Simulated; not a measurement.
# Cr2Te3: which magnetic order is lowest, part 3 of 3

Aim: find out whether Cr2Te3 carries moments, and which collinear order costs least.

Plane-wave spin-polarised DFT; first run at PBEsol with U = 3.5 eV on Cr d; each input names its own settings.

So far, largest site moment (μB): step 2 (run 1 (ferro ++++++++)) 3.61; step 3 (run 2 (antiferro +−−+−+−+)) 3.64; step 4 (run 3 (antiferro q=(0,0,1/2) +−+−−++−+−+−−++−)) 3.64.

### Step 5. Order 4, typed as antiferro q=(0,1/2,0) +−+−+−+−+−+−+−+−

Level of this step: PBEsol with U = 3.5 eV on Cr d; plane-wave spin-polarised DFT, collinear, default PAW files, self-consistent single point.

A self-consistent run from these starting moments shows which magnetic state they lead to.

To compare like with like, the orbital state of the lowest run so far is carried over.

This order needs a doubled cell of 40 atoms.

This run holds the same structure in another cell (b 6.814 → 13.628 Å, c 24.146 → 12.073 Å).

File input.yaml:

```yaml
crystal:
  lattice:
    - [6.814, 0.0, 0.0]
    - [-6.814, 11.8021942028, 0.0]
    - [0.0, 0.0, 12.073]
  atoms:
    - { symbol: Cr, position: [0.3333333333, 0.3333333334, 0.25], spin: 3.0 }
    - { symbol: Cr, position: [0.3333333333, 0.8333333333, 0.25], spin: -3.0 }
    - { symbol: Cr, position: [0.6666666667, 0.1666666666, 0.75], spin: 3.0 }
    - { symbol: Cr, position: [0.6666666667, 0.6666666666, 0.75], spin: -3.0 }
    - { symbol: Cr, position: [0.0, 0.0, 0.0], spin: 3.0 }
    - { symbol: Cr, position: [0.0, 0.5, 0.0], spin: -3.0 }
    - { symbol: Cr, position: [0.0, 0.0, 0.5], spin: 3.0 }
    - { symbol: Cr, position: [0.0, 0.5, 0.5], spin: -3.0 }
    - { symbol: Cr, position: [0.3333333333, 0.3333333334, 0.0], spin: 3.0 }
    - { symbol: Cr, position: [0.3333333333, 0.8333333333, 0.0], spin: -3.0 }
    - { symbol: Cr, position: [0.3333333333, 0.3333333334, 0.5], spin: 3.0 }
    - { symbol: Cr, position: [0.3333333333, 0.8333333333, 0.5], spin: -3.0 }
    - { symbol: Cr, position: [0.6666666667, 0.1666666666, 0.0], spin: 3.0 }
    - { symbol: Cr, position: [0.6666666667, 0.6666666666, 0.0], spin: -3.0 }
    - { symbol: Cr, position: [0.6666666667, 0.1666666666, 0.5], spin: 3.0 }
    - { symbol: Cr, position: [0.6666666667, 0.6666666666, 0.5], spin: -3.0 }
    - { symbol: Te, position: [0.3400333333, 0.0014833334, 0.372] }
    - { symbol: Te, position: [0.3400333333, 0.5014833333, 0.372] }
    - { symbol: Te, position: [0.9970333333, 0.1685333334, 0.372] }
    - { symbol: Te, position: [0.9970333333, 0.6685333334, 0.372] }
    - { symbol: Te, position: [0.6629333333, 0.3299833334, 0.372] }
    - { symbol: Te, position: [0.6629333333, 0.8299833334, 0.372] }
    - { symbol: Te, position: [0.9970333333, 0.3299833334, 0.128] }
    - { symbol: Te, position: [0.9970333333, 0.8299833334, 0.128] }
    - { symbol: Te, position: [0.6629333333, 0.0014833334, 0.128] }
    - { symbol: Te, position: [0.6629333333, 0.5014833333, 0.128] }
    - { symbol: Te, position: [0.3400333333, 0.1685333334, 0.128] }
    - { symbol: Te, position: [0.3400333333, 0.6685333334, 0.128] }
    - { symbol: Te, position: [0.6599666667, 0.4985166666, 0.628] }
    - { symbol: Te, position: [0.6599666667, 0.9985166666, 0.628] }
    - { symbol: Te, position: [0.0029666667, 0.3314666666, 0.628] }
    - { symbol: Te, position: [0.0029666667, 0.8314666666, 0.628] }
    - { symbol: Te, position: [0.3370666667, 0.1700166666, 0.628] }
    - { symbol: Te, position: [0.3370666667, 0.6700166666, 0.628] }
    - { symbol: Te, position: [0.0029666667, 0.1700166666, 0.872] }
    - { symbol: Te, position: [0.0029666667, 0.6700166666, 0.872] }
    - { symbol: Te, position: [0.3370666667, 0.4985166666, 0.872] }
    - { symbol: Te, position: [0.3370666667, 0.9985166666, 0.872] }
    - { symbol: Te, position: [0.6599666667, 0.3314666666, 0.872] }
    - { symbol: Te, position: [0.6599666667, 0.8314666666, 0.872] }
magnetization:
  spin_polarized: true
kpoints:
  mp_grid: { grid: [6, 3, 4] }
hamiltonian:
  xc: pbesol
  hubbard:
    occupation_matrices:
      a0_more:
        matrix:
          - [0.9704, 0.0, 0.0, 0.0, 0.0]
          - [0.0, 0.8498, 0.0, 0.0961, 0.0]
          - [0.0, 0.0, 0.8498, 0.0, -0.0961]
          - [0.0, 0.0961, 0.0, 0.894, 0.0]
          - [0.0, 0.0, -0.0961, 0.0, 0.894]
      a0_less:
        matrix:
          - [0.0746, 0.0, 0.0, 0.0, 0.0]
          - [0.0, 0.1371, 0.0, -0.0649, 0.0]
          - [0.0, 0.0, 0.1371, 0.0, 0.0649]
          - [0.0, -0.0649, 0.0, 0.1029, 0.0]
          - [0.0, 0.0, 0.0649, 0.0, 0.1029]
      a1_more:
        matrix:
          - [0.9704, 0.0, 0.0, 0.0, 0.0]
          - [0.0, 0.8498, 0.0, 0.0961, 0.0]
          - [0.0, 0.0, 0.8498, 0.0, -0.0961]
          - [0.0, 0.0961, 0.0, 0.894, 0.0]
          - [0.0, 0.0, -0.0961, 0.0, 0.894]
      a1_less:
        matrix:
          - [0.0746, 0.0, 0.0, 0.0, 0.0]
          - [0.0, 0.1371, 0.0, -0.0649, 0.0]
          - [0.0, 0.0, 0.1371, 0.0, 0.0649]
          - [0.0, -0.0649, 0.0, 0.1029, 0.0]
          - [0.0, 0.0, 0.0649, 0.0, 0.1029]
      a2_more:
        matrix:
          - [0.983, 0.0, 0.0, 0.0, 0.0]
          - [0.0, 0.8094, 0.0, -0.1108, -0.0138]
          - [0.0, 0.0, 0.8094, -0.0138, 0.1108]
          - [0.0, -0.1108, -0.0138, 0.9086, 0.0]
          - [0.0, -0.0138, 0.1108, 0.0, 0.9086]
      a2_less:
        matrix:
          - [0.0414, 0.0, 0.0, 0.0, 0.0]
          - [0.0, 0.1307, 0.0, 0.0642, 0.0082]
          - [0.0, 0.0, 0.1307, 0.0082, -0.0642]
          - [0.0, 0.0642, 0.0082, 0.0855, 0.0]
          - [0.0, 0.0082, -0.0642, 0.0, 0.0855]
      a3_more:
        matrix:
          - [0.983, 0.0, 0.0, 0.0, 0.0]
          - [0.0, 0.8094, 0.0, -0.1108, 0.0138]
          - [0.0, 0.0, 0.8094, 0.0138, 0.1108]
          - [0.0, -0.1108, 0.0138, 0.9086, 0.0]
          - [0.0, 0.0138, 0.1108, 0.0, 0.9086]
      a3_less:
        matrix:
          - [0.0414, 0.0, 0.0, 0.0, 0.0]
          - [0.0, 0.1307, 0.0, 0.0642, -0.0082]
          - [0.0, 0.0, 0.1307, -0.0082, -0.0642]
          - [0.0, 0.0642, -0.0082, 0.0855, 0.0]
          - [0.0, -0.0082, -0.0642, 0.0, 0.0855]
      a4_more:
        matrix:
          - [0.9779, 0.0, 0.0, 0.0, 0.0]
          - [0.0, 0.8043, 0.0, -0.1206, 0.0081]
          - [0.0, 0.0, 0.8043, 0.0081, 0.1206]
          - [0.0, -0.1206, 0.0081, 0.9022, 0.0]
          - [0.0, 0.0081, 0.1206, 0.0, 0.9022]
      a4_less:
        matrix:
          - [0.0543, 0.0, 0.0, 0.0, 0.0]
          - [0.0, 0.1523, 0.0, 0.0723, -0.0047]
          - [0.0, 0.0, 0.1523, -0.0047, -0.0723]
          - [0.0, 0.0723, -0.0047, 0.0994, 0.0]
          - [0.0, -0.0047, -0.0723, 0.0, 0.0994]
      a5_more:
        matrix:
          - [0.9779, 0.0, 0.0, 0.0, 0.0]
          - [0.0, 0.8043, 0.0, -0.1206, -0.0081]
          - [0.0, 0.0, 0.8043, -0.0081, 0.1206]
          - [0.0, -0.1206, -0.0081, 0.9022, 0.0]
          - [0.0, -0.0081, 0.1206, 0.0, 0.9022]
      a5_less:
        matrix:
          - [0.0543, 0.0, 0.0, 0.0, 0.0]
          - [0.0, 0.1523, 0.0, 0.0723, 0.0047]
          - [0.0, 0.0, 0.1523, 0.0047, -0.0723]
          - [0.0, 0.0723, 0.0047, 0.0994, 0.0]
          - [0.0, 0.0047, -0.0723, 0.0, 0.0994]
      a6_more:
        matrix:
          - [0.9779, 0.0, 0.0, 0.0, 0.0]
          - [0.0, 0.8043, 0.0, -0.1206, 0.0081]
          - [0.0, 0.0, 0.8043, 0.0081, 0.1206]
          - [0.0, -0.1206, 0.0081, 0.9022, 0.0]
          - [0.0, 0.0081, 0.1206, 0.0, 0.9022]
      a6_less:
        matrix:
          - [0.0543, 0.0, 0.0, 0.0, 0.0]
          - [0.0, 0.1523, 0.0, 0.0723, -0.0047]
          - [0.0, 0.0, 0.1523, -0.0047, -0.0723]
          - [0.0, 0.0723, -0.0047, 0.0994, 0.0]
          - [0.0, -0.0047, -0.0723, 0.0, 0.0994]
      a7_more:
        matrix:
          - [0.9779, 0.0, 0.0, 0.0, 0.0]
          - [0.0, 0.8043, 0.0, -0.1206, -0.0081]
          - [0.0, 0.0, 0.8043, -0.0081, 0.1206]
          - [0.0, -0.1206, -0.0081, 0.9022, 0.0]
          - [0.0, -0.0081, 0.1206, 0.0, 0.9022]
      a7_less:
        matrix:
          - [0.0543, 0.0, 0.0, 0.0, 0.0]
          - [0.0, 0.1523, 0.0, 0.0723, 0.0047]
          - [0.0, 0.0, 0.1523, 0.0047, -0.0723]
          - [0.0, 0.0723, 0.0047, 0.0994, 0.0]
          - [0.0, 0.0047, -0.0723, 0.0, 0.0994]
    sites:
      - { site: 0, l: d, u_eff: 3.5, starting_ns: [{ spin: up, occupation_matrix: a0_more }, { spin: down, occupation_matrix: a0_less }] }
      - { site: 1, l: d, u_eff: 3.5, starting_ns: [{ spin: up, occupation_matrix: a0_less }, { spin: down, occupation_matrix: a0_more }] }
      - { site: 2, l: d, u_eff: 3.5, starting_ns: [{ spin: up, occupation_matrix: a1_more }, { spin: down, occupation_matrix: a1_less }] }
      - { site: 3, l: d, u_eff: 3.5, starting_ns: [{ spin: up, occupation_matrix: a1_less }, { spin: down, occupation_matrix: a1_more }] }
      - { site: 4, l: d, u_eff: 3.5, starting_ns: [{ spin: up, occupation_matrix: a2_more }, { spin: down, occupation_matrix: a2_less }] }
      - { site: 5, l: d, u_eff: 3.5, starting_ns: [{ spin: up, occupation_matrix: a2_less }, { spin: down, occupation_matrix: a2_more }] }
      - { site: 6, l: d, u_eff: 3.5, starting_ns: [{ spin: up, occupation_matrix: a3_more }, { spin: down, occupation_matrix: a3_less }] }
      - { site: 7, l: d, u_eff: 3.5, starting_ns: [{ spin: up, occupation_matrix: a3_less }, { spin: down, occupation_matrix: a3_more }] }
      - { site: 8, l: d, u_eff: 3.5, starting_ns: [{ spin: up, occupation_matrix: a4_more }, { spin: down, occupation_matrix: a4_less }] }
      - { site: 9, l: d, u_eff: 3.5, starting_ns: [{ spin: up, occupation_matrix: a4_less }, { spin: down, occupation_matrix: a4_more }] }
      - { site: 10, l: d, u_eff: 3.5, starting_ns: [{ spin: up, occupation_matrix: a5_more }, { spin: down, occupation_matrix: a5_less }] }
      - { site: 11, l: d, u_eff: 3.5, starting_ns: [{ spin: up, occupation_matrix: a5_less }, { spin: down, occupation_matrix: a5_more }] }
      - { site: 12, l: d, u_eff: 3.5, starting_ns: [{ spin: up, occupation_matrix: a6_more }, { spin: down, occupation_matrix: a6_less }] }
      - { site: 13, l: d, u_eff: 3.5, starting_ns: [{ spin: up, occupation_matrix: a6_less }, { spin: down, occupation_matrix: a6_more }] }
      - { site: 14, l: d, u_eff: 3.5, starting_ns: [{ spin: up, occupation_matrix: a7_more }, { spin: down, occupation_matrix: a7_less }] }
      - { site: 15, l: d, u_eff: 3.5, starting_ns: [{ spin: up, occupation_matrix: a7_less }, { spin: down, occupation_matrix: a7_more }] }
scf:
  occupations: { method: fermi_dirac, width: 0.05 }
  lower_state_search: "off"
checkpoint:
  write: ground.run
  compress: false
  write_wavefunctions: false
  write_every: 100000
```

Launch:

```
dft run input.yaml --threads 32 --pin off --max-ram 92160MiB --backend cuda --events-out ev --progress --plain --runs-dir out --max-vram 78GiB
```

Numbers of over 12 decimals in the logs are rounded to 6 here.

What it wrote:

```text
[...]
GPU FFT provider: cuFFT
GPU libraries: cuBLAS 13.8.1, cuFFT 12.4.0, cuSOLVER 12.3.2
[...]
Crystal: 40 atoms, lattice volume = 970.912 Å³
Basis set: ecut = 420 eV, 19049 PW (Γ)
Bands: 394, of which v1, the nominal top of the filled ones, is band 304 counted from 1 (303 counted from 0)
Symmetry: 2 space group operations
[...]
Free energy (F): -219197.203443 eV
[...]
Internal energy: -219197.110309 eV  (E = F + TS)
E sigma→0 (E₀):  -219197.156876 eV
Entropy (-TS):   -0.093134 eV (-2.328 meV/atom)
Fermi energy:    10.968555 eV
[...]
--- Specified on-site occupations, and those of the state reported ---
  electrons in the specified blocks: 79.2104 specified, 78.8957 found
[...]
and 24 further, of a largest change up to 0.0172
Occupation matrices written to <dir>
[key lines of the parts left out:]
SCF converged after 17 iterations
Magnetization: -0.0000 μB (304.0000 up, 304.0000 down)
```

Elapsed: 15 s, on 1 × NVIDIA GB200 with 32 threads of Arm Neoverse V2, shared host; peak memory 4.7 GiB.

The program warns that the typed orbital occupations were not kept in this run.

The run ends antiferromagnetic, with moments up to 3.60 μB, 24.3 meV an atom above the first run in free energy.

### Step 6. Start 5: antiferro q=(1/2,1/2,0) +−+−+−+−+−+−+−+−

To compare like with like, the orbital state of the lowest run so far is carried over.

This order needs a doubled cell of 40 atoms.

This run holds the same structure in another cell (a 6.814 → 13.628 Å, b 13.628 → 6.814 Å, γ 120.0 → 60.0°).

input.yaml, the sections that differ from step 5:

```yaml
crystal:
  lattice:
    - [13.628, 0.0, 0.0]
    - [3.407, 5.9010971014, 0.0]
    - [0.0, 0.0, 12.073]
  atoms:
    - { symbol: Cr, position: [0.8333333333, 0.6666666667, 0.25], spin: 3.0 }
    - { symbol: Cr, position: [0.3333333333, 0.6666666667, 0.25], spin: -3.0 }
    - { symbol: Cr, position: [0.1666666667, 0.3333333333, 0.75], spin: 3.0 }
    - { symbol: Cr, position: [0.6666666667, 0.3333333333, 0.75], spin: -3.0 }
    - { symbol: Cr, position: [0.0, 0.0, 0.0], spin: 3.0 }
    - { symbol: Cr, position: [0.5, 0.0, 0.0], spin: -3.0 }
    - { symbol: Cr, position: [0.0, 0.0, 0.5], spin: 3.0 }
    - { symbol: Cr, position: [0.5, 0.0, 0.5], spin: -3.0 }
    - { symbol: Cr, position: [0.8333333333, 0.6666666667, 0.0], spin: 3.0 }
    - { symbol: Cr, position: [0.3333333333, 0.6666666667, 0.0], spin: -3.0 }
    - { symbol: Cr, position: [0.8333333333, 0.6666666667, 0.5], spin: 3.0 }
    - { symbol: Cr, position: [0.3333333333, 0.6666666667, 0.5], spin: -3.0 }
    - { symbol: Cr, position: [0.1666666667, 0.3333333333, 0.0], spin: 3.0 }
    - { symbol: Cr, position: [0.6666666667, 0.3333333333, 0.0], spin: -3.0 }
    - { symbol: Cr, position: [0.1666666667, 0.3333333333, 0.5], spin: 3.0 }
    - { symbol: Cr, position: [0.6666666667, 0.3333333333, 0.5], spin: -3.0 }
    - { symbol: Te, position: [0.1685333333, 0.0029666667, 0.372] }
    - { symbol: Te, position: [0.6685333333, 0.0029666667, 0.372] }
    - { symbol: Te, position: [0.3299833333, 0.3370666667, 0.372] }
    - { symbol: Te, position: [0.8299833333, 0.3370666667, 0.372] }
    - { symbol: Te, position: [0.0014833333, 0.6599666667, 0.372] }
    - { symbol: Te, position: [0.5014833333, 0.6599666667, 0.372] }
    - { symbol: Te, position: [0.1685333333, 0.6599666667, 0.128] }
    - { symbol: Te, position: [0.6685333333, 0.6599666667, 0.128] }
    - { symbol: Te, position: [0.3299833333, 0.0029666667, 0.128] }
    - { symbol: Te, position: [0.8299833333, 0.0029666667, 0.128] }
    - { symbol: Te, position: [0.0014833333, 0.3370666667, 0.128] }
    - { symbol: Te, position: [0.5014833333, 0.3370666667, 0.128] }
    - { symbol: Te, position: [0.8314666667, 0.9970333333, 0.628] }
    - { symbol: Te, position: [0.3314666667, 0.9970333333, 0.628] }
    - { symbol: Te, position: [0.6700166667, 0.6629333333, 0.628] }
    - { symbol: Te, position: [0.1700166667, 0.6629333333, 0.628] }
    - { symbol: Te, position: [0.9985166667, 0.3400333333, 0.628] }
    - { symbol: Te, position: [0.4985166667, 0.3400333333, 0.628] }
    - { symbol: Te, position: [0.8314666667, 0.3400333333, 0.872] }
    - { symbol: Te, position: [0.3314666667, 0.3400333333, 0.872] }
    - { symbol: Te, position: [0.6700166667, 0.9970333333, 0.872] }
    - { symbol: Te, position: [0.1700166667, 0.9970333333, 0.872] }
    - { symbol: Te, position: [0.9985166667, 0.6629333333, 0.872] }
    - { symbol: Te, position: [0.4985166667, 0.6629333333, 0.872] }
kpoints:
  mp_grid: { grid: [3, 6, 4] }
# magnetization, hamiltonian, scf, checkpoint: as in step 5
```

What it wrote:

```text
[...]
GPU FFT provider: cuFFT
GPU libraries: cuBLAS 13.8.1, cuFFT 12.4.0, cuSOLVER 12.3.2
[...]
Crystal: 40 atoms, lattice volume = 970.912 Å³
Basis set: ecut = 420 eV, 19049 PW (Γ)
Bands: 394, of which v1, the nominal top of the filled ones, is band 304 counted from 1 (303 counted from 0)
Symmetry: 4 space group operations
[...]
k-points: 28 of 72
[...]
Free energy (F): -219197.012776 eV
[...]
Internal energy: -219196.909178 eV  (E = F + TS)
E sigma→0 (E₀):  -219196.960977 eV
Entropy (-TS):   -0.103598 eV (-2.590 meV/atom)
Fermi energy:    10.955049 eV
[...]
--- Specified on-site occupations, and those of the state reported ---
  electrons in the specified blocks: 79.2104 specified, 78.8664 found
[...]
and 24 further, of a largest change up to 0.0284
Occupation matrices written to <dir>
[key lines of the parts left out:]
SCF converged after 16 iterations
Magnetization: -0.0001 μB (303.9999 up, 304.0001 down)
```

Wall time 9.2 s (1 × NVIDIA GB200 with 32 threads); peak memory 4.8 GiB.

The program warns that the typed orbital occupations were not kept in this run.

The run ends antiferromagnetic, with moments up to 3.61 μB, 29.1 meV an atom above the first run in free energy.

### Step 7. Ranking

Lowest of the starts tried; no proof of the ground state. Ranking, by row:

```csv
typed order,final state,order kept,energy over the lowest (meV an atom),energy (meV a magnetic atom),largest moment (μB),net moment (μB a cell),atoms
ferro ++++++++,ferromagnetic,yes,0,0,3.607,25.18,20
antiferro +--+-+-+,antiferromagnetic,yes,14.13,35.33,3.639,0,20
"antiferro q=(0,0,1/2) +-+--++-+-+--++-",antiferromagnetic,yes,19.1,47.76,3.644,0,40
"antiferro q=(0,1/2,0) +-+-+-+-+-+-+-+-",antiferromagnetic,yes,24.3,60.75,3.602,0,40
"antiferro q=(1/2,1/2,0) +-+-+-+-+-+-+-+-",antiferromagnetic,yes,29.07,72.67,3.606,0,40
```

### Step 8. Do the couplings give these energies?

Couplings from a run on the lowest state (constrained moments), the nearest shells, then any above a tenth of the largest J:

| pair | distance (Å) | mean J (meV) | range within the shell (meV) |
| --- | --- | --- | --- |
| Cr–Cr | 3.02 | -2.05 | 0 |
| Cr–Cr | 3.93 | 10.6 | 0.76 |
| Cr–Cr | 4.96 | 6.22 | 0.27 |
| Cr–Cr | 6.04 | 2.09 | 3.8 |
| Cr–Cr | 6.81 | 0.374 | 0.54 |
| Cr–Cr | 7.21 | 0.511 | 3.2 |
| Cr–Cr | 7.45 | 0.851 | 0.95 |
| Cr–Cr | 7.87 | -0.181 | 0.27 |

With E = −Σ J e·e over ordered pairs, summed pair by pair out to 9.05 Å, the orders cost (meV a magnetic atom):

```
                             typed order  self-consistent  from the couplings
                          ferro ++++++++              0.0                 0.0
                      antiferro +--+-+-+             35.3                59.1
  antiferro q=(0,0,1/2) +-+--++-+-+--++-             47.8                66.7
  antiferro q=(0,1/2,0) +-+-+-+-+-+-+-+-             60.8                87.1
antiferro q=(1/2,1/2,0) +-+-+-+-+-+-+-+-             72.7                96.9
```

### Step 9. Outcome

```json
{"lowest state found": "ferromagnetic (typed ferro ++++++++)", "largest site moment in that state": "3.61 μB", "net moment a cell in that state": "25.2 μB", "next state": "antiferromagnetic, 35.3 meV a magnetic atom higher"}
```

In words: Of the runs that finished, the ferromagnetic state from the start «ferro ++++++++» lies lowest, with moments up to 3.61 μB, 35 meV a magnetic atom below the next, an antiferromagnetic state. The moments on Cr change by no more than 3 % between the orders, so they keep their size. A coupling run on the lowest state with moments reads a negative rotation (-26 meV a cell at q = (0.00, 0.00, -0.50) of its cell, a point of a coarse mesh), so another order, collinear or not, may lie lower; for orders in the ranking the self-consistent energies outweigh this reading. Some runs did not keep the orbital occupations they were started from; how far that moves their energies was not tested. The couplings rank the orders as the self-consistent runs do; the largest miss is 26.3 meV, on an order at 60.8 meV.

**Limits.** Only free energies at a smearing of 0.05 eV are compared; with states at the Fermi level the differences shift at zero width. Only 5 distinct end states were reached, which is no proof of the ground state: further patterns and wavevectors are not in the ranking. The cell is a database entry; whether it is the phase that this substance takes at low temperature was not checked, so the results belong to this structure alone. This state has no gap, for one spin at least. Whether the real crystal is a metal was not checked: correlation or a distortion that this level or cell lacks can open a gap in such compounds, and a U can create order in a metal.

[Logs and program files are shortened in this print: banners, set-up blocks, solver, clock and traceback lines can be left out without a mark of their own.]

[Logs are printed without paths, hosts, clocks, repeated set-up lines and the standing remarks that a program may print on its own settings, such as how far it seeks lower states.]

[Hosts, paths, dates, database ids (printed as entryN), source tags and the programs' standing remarks are cut or masked in the printed files.]

[Where a cell is said to come from a database of computed structures, the database is the Materials Project.]
